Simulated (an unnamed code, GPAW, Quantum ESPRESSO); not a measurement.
## Bands by layer and vacuum level of the (311) face of fcc Al (9-atom slab)

Aim: the bands that angle-resolved photoemission would see on the (311) face of fcc Al (9-atom slab), and the vacuum level.

Method: DFT, LDA, plane-wave PAW, default files, scalar-relativistic, in the first sound run; inputs show where later runs differ, in the unnamed code, Quantum ESPRESSO 7.5 and GPAW 26.7.0.

Most raw output is cut from this account.

## (1) The structure

The structure is cubic, space group Fm-3m (No. 225). The conventional cell has a = 4.050 Å, b = 4.050 Å, c = 4.050 Å, α = 90.00°, β = 90.00°, γ = 90.00°. Nearest to Al lie 12 Al at 2.86 Å.

## (2) The crystal that the slab is cut from

The crystal itself, as given and without relaxation, is the reference for what the surface changes.

The input, input.yaml:

```yaml
crystal:
  lattice:
    - [0.0, 2.024805, 2.024805]
    - [2.024805, 0.0, 2.024805]
    - [2.024805, 2.024805, 0.0]
  atoms:
    - { symbol: Al, position: [0.0, 0.0, 0.0] }
kpoints:
  mp_grid: { grid: [16, 16, 16] }
scf:
  occupations: { method: fermi_dirac, width: 0.05 }
  n_extra_bands: 12
hamiltonian:
  xc: lda
  pseudopotentials: { kind: paw }
output:
  forces: true
  stress: true
  efg: { contact_densities: true }
  dos:
    projected: true
    de: 0.05
    e_range: [-30, 12]
    nscf_kmesh: { grid: [24, 24, 24] }
```

Launch:

```sh
> dft run input.yaml --threads 4 --pin off --max-ram 12288MiB --backend cpu --events-out ev --progress --plain --runs-dir out
```

Run time: 7.2 s. Hardware: 4 threads of AMD EPYC 9R14 (Zen 4), shared host; peak memory 0.44 GiB.

This step gave:

```
free energy                                    : -512.8747 eV
energy at zero smearing                        : -512.8735 eV
smearing term TS                               : 0.002496 eV
Fermi energy                                   : 7.711 eV
symmetry operations                            : 48
pressure                                       : -3.740 GPa
zero of energy                                 : Fermi level
share of occupied states in no projected shell : 0.0137 of the occupied states in the window
DOS at the Fermi level                         : 0.4048 states/eV/cell
```

The spectra weight each projected shell by its atomic cross section (Dirac–Hartree–Slater) and angular factor, for linear light with the analyser at 0° from the polarisation. Broadening, on top of any smearing of the DOS itself: a Gaussian of 0.2 eV and a Lorentzian of 0.1 eV plus 0.05 times the binding energy (full widths), Fermi edge at 300 K. Curves are cut 10 eV under the photon energy, above any shell that the free atom's threshold puts out of reach, or at the lower edge of the window: 11.2 eV at 21.2 eV, 12.6 eV at 60 eV, 12.6 eV at 600 eV, 12.6 eV at 1486.7 eV and 12.6 eV at 5950 eV. Dipole terms alone, which is rough above 3 keV; no background, satellites or final-state effects.

Share of each shell in the spectrum's area (%), by photon energy:

| shell | 21.2 eV | 60 eV | 600 eV | 1486.7 eV | 5950 eV |
| --- | --- | --- | --- | --- | --- |
| Al 3s | 80.3 | 42.9 | 70.1 | 86.3 | 97.0 |
| Al 3p | 19.7 | 57.1 | 29.9 | 13.7 | 3.0 |

At this lattice the functional leaves a pressure of -3.7 GPa, which narrows the bands against the functional's own equilibrium. At the Fermi level the DOS is 0.40 states/eV a cell, and on the broadened curves Al 3p holds 63 % of the total there.

## (3) Relaxation

System of this step: Al. The cell holds 9 atoms: 9 Al. Cell: a = 2.864 Å, b = 6.403 Å, c = 25.768 Å, α = 90.0°, β = 90.0°, γ = 132.1°. It derives from Al. How the cell was made: stoichiometric; both faces alike. Regions: L1, 1 atom (1 Al); L2, 1 atom (1 Al); L3, 1 atom (1 Al); mid, 3 atoms (3 Al); rest, 3 atoms (3 Al). Vacuum lies along c.

The cut or typed positions aren't at rest, and spectra shift with geometry, so the relaxation comes first. 3 atoms are held to stand for the bulk.

The input, input.yaml:

```yaml
crystal:
  lattice:
    - [2.8635066922, 0.0, 0.0]
    - [-4.2952600382, 4.7485886413, 0.0]
    - [0.0, 0.0, 25.7680268489]
  atoms:
    - { symbol: Al, position: [0.636363636, 0.757575758, 0.689537734] }
    - { symbol: Al, position: [0.454545455, 0.303030303, 0.642153301] }
    - { symbol: Al, position: [0.272727273, 0.848484848, 0.594768867] }
    - { symbol: Al, position: [0.090909091, 0.393939394, 0.547384434] }
    - { symbol: Al, position: [0.909090909, 0.939393939, 0.5] }
    - { symbol: Al, position: [0.727272727, 0.484848485, 0.452615566] }
    - { symbol: Al, position: [0.545454545, 0.03030303, 0.405231133] }
    - { symbol: Al, position: [0.363636364, 0.575757576, 0.357846699] }
    - { symbol: Al, position: [0.181818182, 0.121212121, 0.310462266] }
kpoints:
  mp_grid: { grid: [14, 14, 1] }
scf:
  occupations: { method: fermi_dirac, width: 0.05 }
  n_extra_bands: 9
hamiltonian:
  xc: lda
  pseudopotentials: { kind: paw }
output:
  forces: true
  write_potential: true
  volumetric_format: []
relax:
  f_tol: 0.03
  max_steps: 45
  constraints: [{ sites: [3, 4, 5] }]
```

Wall time 14 s (4 threads); peak memory 0.96 GiB.

The steps of the relaxation:

| step | energy less that of the first step (eV) | largest force component (eV/Å) |
| --- | --- | --- |
| 1 | 0.0000 | 0.2356 |
| 2 | -0.0365 | 0.0708 |
| 3 | -0.0402 | 0.0162 |

The run keeps the 4 symmetry operations that it works with, so distortions that break them were not tested.

The atoms that moved most (Å):

| atom | dx | dy | dz | length |
| --- | --- | --- | --- | --- |
| Al9 | 0.000 | -0.012 | 0.145 | 0.146 |
| Al1 | 0.000 | 0.012 | -0.145 | 0.146 |
| Al3 | 0.000 | 0.006 | -0.079 | 0.079 |
| Al7 | 0.000 | -0.006 | 0.079 | 0.079 |
| Al8 | 0.000 | -0.004 | -0.012 | 0.012 |
| Al2 | 0.000 | 0.004 | 0.012 | 0.012 |

Numbers from this step:

```
free energy               : -4613.8824 eV
energy at zero smearing   : -4613.8644 eV
smearing term TS          : 0.03599 eV
Fermi energy              : 0.7253 eV
symmetry operations       : 4
work function, upper face : 4.484 eV
work function, lower face : 4.484 eV
```

The relaxation ends 4.5 meV an atom lower, with a largest force component of 0.016 eV/Å on the free atoms.

## (4) Layer-resolved bands, DOS and potential

This is the main run. States are solved along the surface zone's path and weighed by where they lie along the normal, since photoemission sees the top layers.

The input, input.yaml:

```yaml
crystal:
  lattice:
    - [2.8635066922, 0.0, 0.0]
    - [-4.2952600382, 4.7485886413, 0.0]
    - [0.0, 0.0, 25.7680268489]
  atoms:
    - { symbol: Al, position: [0.6402175536, 0.7601450357, 0.6839017795] }
    - { symbol: Al, position: [0.4558423707, 0.3038949137, 0.6426013293] }
    - { symbol: Al, position: [0.2745652509, 0.8497101672, 0.5917026034] }
    - { symbol: Al, position: [0.0909090909, 0.3939393938, 0.547384434] }
    - { symbol: Al, position: [0.9090909091, 0.9393939393, 0.5] }
    - { symbol: Al, position: [0.7272727274, 0.4848484848, 0.452615566] }
    - { symbol: Al, position: [0.5436165673, 0.0290777115, 0.4082973966] }
    - { symbol: Al, position: [0.3623394475, 0.5748929649, 0.3573986707] }
    - { symbol: Al, position: [0.1779642646, 0.118642843, 0.3160982205] }
kpoints:
  mp_grid: { grid: [18, 18, 1] }
scf:
  occupations: { method: fermi_dirac, width: 0.05 }
  n_extra_bands: 11
hamiltonian:
  xc: lda
  pseudopotentials: { kind: paw }
output:
  forces: true
  write_potential: true
  volumetric_format: []
  efg: { contact_densities: true }
  dos:
    projected: true
    de: 0.05
    e_range: [-30, 12]
    method: { smearing: { sigma: 0.15, scheme: gaussian } }
  eigenstates:
    kpoints:
      - [0.5, 0.0, 0.0]
      - [0.46428571, 0.0, 0.0]
      - [0.42857143, 0.0, 0.0]
      - [0.39285714, 0.0, 0.0]
      - [0.35714286, 0.0, 0.0]
      - [0.32142857, 0.0, 0.0]
      # [... 38 more points ...]
      - [0.4, -0.4, 0.0]
      - [0.45, -0.45, 0.0]
    e_range: [-8.0, 4.0]
    unfold:
      supercell_matrix: [[1, 0, 0], [0, 1, 0], [0, 0, 1]]
      layers:
        axis: 3
        edges: [0.160867, 0.430456, 0.430556, 0.569443, 0.569543, 0.839132]
```

Run time: 15 s. Hardware: 4 threads; peak memory 1.2 GiB.

Numbers from this step:

```yaml
free_energy: -4613.9075 eV
energy_at_zero_smearing: -4613.8925 eV
smearing_term_ts: 0.03007 eV
fermi_energy: 0.7323 eV
share_of_occupied_states_in_no_projected_shell: 0.0144 of the occupied states in the window
dos_at_the_fermi_level: 3.699 states/eV/cell
work_function_upper_face: 4.465 eV
work_function_lower_face: 4.465 eV
```

A(k,E), total over k along the path and E. Zero: Fermi level.

Values in eV⁻¹, 12 rows by 16 columns, each cell a mean:
```
2.05 2.04 2.28 1.77 1.25 1.24 1.34 2.71 2.06 2.86 1.99 1.57 1.21 1.76 2.38 2.50
2.23 1.46 1.79 1.65 1.21 1.66 1.87 2.55 2.90 2.17 2.20 1.96 1.26 1.40 2.74 2.40
2.13 1.86 1.89 1.38 1.28 1.29 1.25 2.66 2.82 2.14 1.30 1.28 1.15 1.55 3.07 2.31
2.30 1.48 1.80 1.83 1.19 1.60 1.11 2.57 3.21 1.82 1.45 1.63 1.34 1.49 2.49 2.48
2.05 1.95 1.70 1.64 1.92 1.60 1.23 2.64 2.93 2.15 1.06 1.47 1.86 1.87 2.70 2.27
2.17 1.60 1.26 1.62 1.49 1.27 1.46 2.76 2.80 1.44 0.96 1.30 1.52 1.63 1.84 2.54
2.47 1.71 0.95 1.27 2.16 1.44 1.69 2.98 2.60 1.20 1.16 1.23 2.08 2.24 1.72 2.62
2.14 1.89 1.09 0.98 1.84 0.87 1.23 1.88 1.00 0.98 0.57 0.77 1.88 1.63 1.44 2.31
2.12 1.41 1.10 1.39 1.99 1.43 0.85 1.31 1.21 1.25 1.33 1.37 1.99 1.87 1.45 1.40
1.89 1.60 1.22 1.18 0.91 1.01 1.59 1.22 0.48 1.38 0.89 1.01 0.85 0.53 0.78 1.39
1.23 1.82 1.56 1.52 0.50 1.41 0.99 0.97 0.86 1.43 1.44 1.63 0.57 0.77 0.61 1.04
0.28 1.42 1.56 0.48 0.65 0.89 1.04 0.79 0.74 0.88 1.51 0.98 0.65 0.36 0.75 0.67
```
Columns: k along the path (Å⁻¹) from 0 to 5.27 (not evenly spaced); rows upwards: E (eV) from -7.7 to 2.97.

A(k,E), top over k along the path and E. Zero: Fermi level.

Ten even steps from '_' (0.04 eV⁻¹) to '@' (1.25 eV⁻¹), each cell a mean:
```
****++**##++::==::==::--==%%##++++%%##--++--::--::******####
==++++::++####--------==..**%%++**%%++####====------##**##++
##++==..++%%==--======++==**######**++**##**======--####%%**
**##++::::==--::==::**==**%%##@@%%**::==++==::------++%%****
==##==++++++--==----::----**##**%%**--::::--------++##@@##**
==**====++**====..==::....==%%##%%++++--..--==::::::**##**==
##++====++==**::----++..--++##@@##++++==--++------==++**####
%%++++==++--****##++==--++%%**@@%%++++--..==******++==%%**##
--==++**==::======++==..::++%%%%****------==--====++**##++++
**==--**==--::==--==::--==##%%%%++==--..::::==------**--++**
%%----++::::++++==--::::==##%%@@++--::--==--====--++--==####
**++==::----==++++##==--==####%%**::==++..--**++**++==++==##
******::..::..==**--::::**##++--====....--::::++**++::==##**
====++==--::..--**--..----==++..--::::__::..::**==::--==++==
++##--::..--==--==::....::----..::::::..::::----++++++--++++
==**==..----======++==::..++..::------==::====++====----::--
++++++==--..::======--::++==..__--==::::::::====--::::::..**
++--------::--::__--::--==--::__..==::..::..::..____....::--
--==++----**--..__..::::::--..::....--------::____..::..::==
..::==**==::==..__..++--..::::..----====::++::__..::__......
__..::====--__::::::------__--....::==--==::::::::____::::__
______==::::________..--..__..--::__--++==..________::....__
```
Columns: k along the path (Å⁻¹) from 0 to 5.27 (not evenly spaced); rows upwards: E (eV) from -7.7 to 2.97.

A(k,E), middle over k along the path and E. Zero: Fermi level.

Ten even steps from '0' (0.05 eV⁻¹) to '9' (1.48 eV⁻¹), each cell a mean:
```
444453121211343336522211145444
235144411212144337444221124453
333144311224244454445321126454
443113111133354665225211124554
343334121112145555224111134754
332235221212036564231221113642
442235312131246763332422224564
542232334231366762410333333645
233231422330136643311222234754
442321222211245635101232225443
632311432320246753111132233355
542312343421376961120253344436
745211044310597532001123452348
435421034311236221101024422154
543211324110223121111123522274
254122226221032241231226533522
273321023221231023221123343224
432221130312331013102011001112
623123410111430102222230001016
234222510242131024331420120111
025454112231212001412322200111
001622000012003000224200001020
```
Columns: k along the path (Å⁻¹) from 0 to 5.27 (not evenly spaced); rows upwards: E (eV) from -7.7 to 2.97.

Peaks of A(k,E) at the labelled points: for each region the eleven nearest the zero at most, each over 6 % of that point's highest, and the highest may be left out; weight and spread sum the levels within three half widths or 0.3 eV, so near peaks share levels. Peaks of the spectral function, the first 40 of 144 rows:

| point | weight on | E (eV) | A (1/eV) | weight near the peak | rms spread of levels (eV) |
| --- | --- | --- | --- | --- | --- |
| (½,0) | total | -5.2 | 3.392 | 2 | 0.041 |
| (½,0) | total | -3.94 | 3.537 | 2 | 0.011 |
| (½,0) | total | -2.98 | 3.676 | 2 | 0.049 |
| (½,0) | total | -2.32 | 5.147 | 3 | 0.045 |
| (½,0) | total | -1.74 | 2.411 | 3 | 0.269 |
| (½,0) | total | -0.62 | 3.822 | 4 | 0.212 |
| (½,0) | total | -0.26 | 4.016 | 4 | 0.212 |
| (½,0) | total | 1.12 | 3.674 | 3 | 0.233 |
| (½,0) | total | 1.62 | 2.792 | 4 | 0.333 |
| (½,0) | total | 3.02 | 4.047 | 4 | 0.209 |
| (½,0) | top | -3.94 | 1.208 | 0.691 | 0.011 |
| (½,0) | top | -2.94 | 0.932 | 0.84 | 0.295 |
| (½,0) | top | -2.32 | 1.816 | 1.079 | 0.047 |
| (½,0) | top | -1.74 | 0.905 | 1.084 | 0.274 |
| (½,0) | top | -0.6 | 1.299 | 1.415 | 0.207 |
| (½,0) | top | -0.24 | 1.497 | 1.415 | 0.207 |
| (½,0) | top | 1.12 | 1.279 | 1.075 | 0.237 |
| (½,0) | top | 1.62 | 1.056 | 1.466 | 0.334 |
| (½,0) | top | 1.84 | 1.005 | 0.779 | 0.143 |
| (½,0) | top | 3 | 1.475 | 1.249 | 0.203 |
| (½,0) | middle | -6 | 1.908 | 1.164 | 0.005 |
| (½,0) | middle | -5.2 | 0.663 | 0.33 | 0.041 |
| (½,0) | middle | -3.94 | 1.121 | 0.619 | 0.011 |
| (½,0) | middle | -3 | 1.838 | 1.095 | 0.048 |
| (½,0) | middle | -2.32 | 1.511 | 0.84 | 0.042 |
| (½,0) | middle | -1.74 | 0.6 | 0.83 | 0.25 |
| (½,0) | middle | -0.66 | 1.247 | 1.17 | 0.214 |
| (½,0) | middle | -0.26 | 1.024 | 1.17 | 0.214 |
| (½,0) | middle | 1.12 | 1.115 | 0.849 | 0.218 |
| (½,0) | middle | 1.6 | 0.68 | 1.067 | 0.326 |
| Γ | total | -4.9 | 2.206 | 3 | 0.232 |
| Γ | total | -4.44 | 3.591 | 3 | 0.232 |
| Γ | total | -3.58 | 3.437 | 2 | 0.052 |
| Γ | total | -2.96 | 2.271 | 3 | 0.462 |
| Γ | total | -2.38 | 2.305 | 3 | 0.397 |
| Γ | total | -2.02 | 2.201 | 2 | 0.198 |
| Γ | total | -0.76 | 3.611 | 3 | 0.189 |
| Γ | total | -0.42 | 2.429 | 3 | 0.189 |
| Γ | total | 1.12 | 1.985 | 2 | 0.244 |
| Γ | total | 1.6 | 2.037 | 2 | 0.244 |

The DOS has structure finer than the step of the table below, so its rows give means over 0.5 eV, whole bins alone (the curve runs from -12.7 to 2.73 eV). Peaks (eV: height): total -4.47: 3.26, -2.27: 4.03, -1.57: 4.03, -0.28: 4.66, 0.53: 4.23, 1.12: 4.65, 1.82: 5.05; Al 3p -6.47: 1.76, -2.17: 2.82, -1.48: 2.88, -0.28: 3.21, 1.12: 3.05, 1.82: 3.40; Al 3s -4.47: 1.24, -2.27: 1.14, -1.57: 1.07, -0.28: 1.28, 0.53: 1.14, 1.12: 1.27, 1.82: 1.25.

The DOS by E, zero at the Fermi level; means over each step; values in states/eV/cell:

| E (eV) | total | Al 3p | Al 3s |
| --- | --- | --- | --- |
| -11.5 | 1.0e-5 | 0 | 8.9e-6 |
| -11.0 | 0.108 | 0.0223 | 0.0857 |
| -10.5 | 0.559 | 0.193 | 0.365 |
| -10.0 | 0.863 | 0.416 | 0.446 |
| -9.5 | 1.18 | 0.647 | 0.533 |
| -9.0 | 1.19 | 0.715 | 0.473 |
| -8.5 | 1.63 | 0.992 | 0.635 |
| -8.0 | 1.87 | 1.18 | 0.686 |
| -7.5 | 1.66 | 1.07 | 0.580 |
| -7.0 | 2.09 | 1.34 | 0.744 |
| -6.5 | 2.53 | 1.61 | 0.906 |
| -6.0 | 2.18 | 1.41 | 0.753 |
| -5.5 | 2.45 | 1.58 | 0.850 |
| -5.0 | 2.61 | 1.66 | 0.936 |
| -4.5 | 3.08 | 1.91 | 1.14 |
| -4.0 | 2.81 | 1.82 | 0.956 |
| -3.5 | 2.99 | 2.01 | 0.936 |
| -3.0 | 3.38 | 2.33 | 1.00 |
| -2.5 | 3.61 | 2.52 | 1.03 |
| -2.0 | 3.51 | 2.48 | 0.964 |
| -1.5 | 3.68 | 2.64 | 0.956 |
| -1.0 | 3.56 | 2.45 | 1.01 |
| -0.5 | 4.30 | 2.93 | 1.22 |
| 0.0 | 3.93 | 2.75 | 1.02 |
| 0.5 | 4.00 | 2.73 | 1.07 |
| 1.0 | 4.03 | 2.68 | 1.09 |
| 1.5 | 4.39 | 2.90 | 1.16 |
| 2.0 | 4.80 | 3.17 | 1.22 |

This run's widths, added to any smearing of the DOS itself: Gaussian 0.1 eV, Lorentzian 0.2 eV plus 0.05 an eV of depth. The intensity by binding energy, zero at the Fermi level; values in % of the maximum within 13 eV:

| binding energy (eV) | 21.2 eV | 150 eV | 1486.7 eV | 5950 eV | 9251.7 eV |
| --- | --- | --- | --- | --- | --- |
| -1 | 3.69 | 3.65 | 3.70 | 3.71 | 3.71 |
| 0 | 51.7 | 53.0 | 51.6 | 51.1 | 51.1 |
| 1 | 88.3 | 88.5 | 88.3 | 88.1 | 88.1 |
| 2 | 86.1 | 87.3 | 85.7 | 85.0 | 85.0 |
| 3 | 85.6 | 83.3 | 85.8 | 86.2 | 86.3 |
| 4 | 80.5 | 73.5 | 81.6 | 83.6 | 83.8 |
| 5 | 76.6 | 68.3 | 78.0 | 80.3 | 80.6 |
| 6 | 65.2 | 58.5 | 66.3 | 68.1 | 68.3 |
| 7 | 59.3 | 52.7 | 60.4 | 62.3 | 62.5 |
| 8 | 51.4 | 44.7 | 52.6 | 54.5 | 54.7 |
| 9 | 39.7 | 32.9 | 41.0 | 43.0 | 43.3 |
| 10 | 30.4 | 22.8 | 32.0 | 34.4 | 34.7 |
| 11 | 11.5 | 8.00 | 12.2 | 13.3 | 13.5 |
| 12 | - | 2.39 | 3.24 | 3.46 | 3.48 |

Maxima picked by a test of local sharpness, so broad peaks and shoulders can be missing; peaks within 0.45 eV of a curve's cut are left out. Valence peaks, by row:

| photon energy (eV) | binding energy (eV) | height (% of the maximum within 13 eV) | main shell | its share (%) |
| --- | --- | --- | --- | --- |
| 21.2 | 7.95 | 51.49 | Al 3s | 83.93 |
| 21.2 | 6.45 | 67.97 | Al 3s | 83.28 |
| 21.2 | 4.4 | 87.34 | Al 3s | 83.51 |
| 21.2 | 2.25 | 92.23 | Al 3s | 78.38 |
| 21.2 | 1.55 | 87.11 | Al 3s | 76.78 |
| 21.2 | 0.5 | 100 | Al 3s | 78.58 |
| 150 | 6.4 | 60.53 | Al 3s | 50.37 |
| 150 | 4.4 | 77.53 | Al 3s | 50.74 |
| 150 | 2.25 | 92.45 | Al 3p | 57.71 |
| 150 | 1.5 | 90.5 | Al 3p | 60.27 |
| 150 | 0.4 | 100 | Al 3p | 58.15 |
| 1487 | 7.95 | 52.68 | Al 3s | 88.88 |
| 1487 | 6.45 | 69.13 | Al 3s | 88.37 |
| 1487 | 4.4 | 88.86 | Al 3s | 88.58 |
| 1487 | 2.25 | 91.88 | Al 3s | 84.77 |
| 1487 | 1.55 | 86.39 | Al 3s | 83.6 |
| 1487 | 0.5 | 100 | Al 3s | 85.03 |
| 5950 | 8 | 54.56 | Al 3s | 97.64 |
| 5950 | 6.45 | 71.2 | Al 3s | 97.5 |
| 5950 | 4.4 | 91.7 | Al 3s | 97.55 |
| 5950 | 2.25 | 91.57 | Al 3s | 96.62 |
| 5950 | 1.55 | 85.21 | Al 3s | 96.33 |
| 5950 | 0.5 | 100 | Al 3s | 96.7 |
| 9252 | 8 | 54.77 | Al 3s | 98.57 |
| 9252 | 6.45 | 71.43 | Al 3s | 98.49 |
| 9252 | 4.4 | 92.01 | Al 3s | 98.52 |
| 9252 | 2.25 | 91.53 | Al 3s | 97.95 |
| 9252 | 1.55 | 85.08 | Al 3s | 97.77 |
| 9252 | 0.5 | 100 | Al 3s | 97.99 |

The planar mean, electrostatic potential oscillates, so the rows of the table below give means over windows of 1.15 Å about each position, cut where the curve ends. Its maxima inside the range that stand out by 2 % of the span (Å: eV): 9.3: -3.96, 10.5: -3.80, 11.7: -4.02, 12.9: -3.83, 14.0: -4.02, 15.3: -3.80, 16.5: -3.96. Its minima: 8.7: -6.00, 9.9: -4.74, 11.0: -5.66, 12.3: -5.28, 13.5: -5.28, 14.7: -5.66, 15.9: -4.74, 17.0: -6.00.

From the Fermi level. Table of planar mean, electrostatic potential by z; means over each step:

| z (Å) | planar mean, electrostatic potential (eV) |
| --- | --- |
| 0.57 | 4.47 |
| 1.72 | 4.47 |
| 2.88 | 4.47 |
| 4.02 | 4.46 |
| 5.17 | 4.44 |
| 6.33 | 3.99 |
| 7.47 | -0.184 |
| 8.62 | -4.86 |
| 9.77 | -4.27 |
| 10.92 | -4.76 |
| 12.07 | -4.59 |
| 13.22 | -4.51 |
| 14.37 | -4.79 |
| 15.52 | -4.28 |
| 16.67 | -4.81 |
| 17.82 | -2.70 |
| 18.97 | 3.03 |
| 20.12 | 4.37 |
| 21.27 | 4.46 |
| 22.42 | 4.46 |
| 23.57 | 4.47 |
| 24.72 | 4.47 |

(Part 1 of 3 ends here.)

[Logs are printed without paths, hosts, clocks, repeated set-up lines and the standing remarks that a program may print on its own settings, such as how far it seeks lower states.]

[Hosts, paths, dates, database ids (printed as entryN), source tags and the programs' standing remarks are cut or masked in the printed files.]

[Maps of the electrostatic potential energy from the unnamed code leave out the sawtooth potential of an applied field or a dipole correction, so their vacuum need not be flat; work functions include it.]
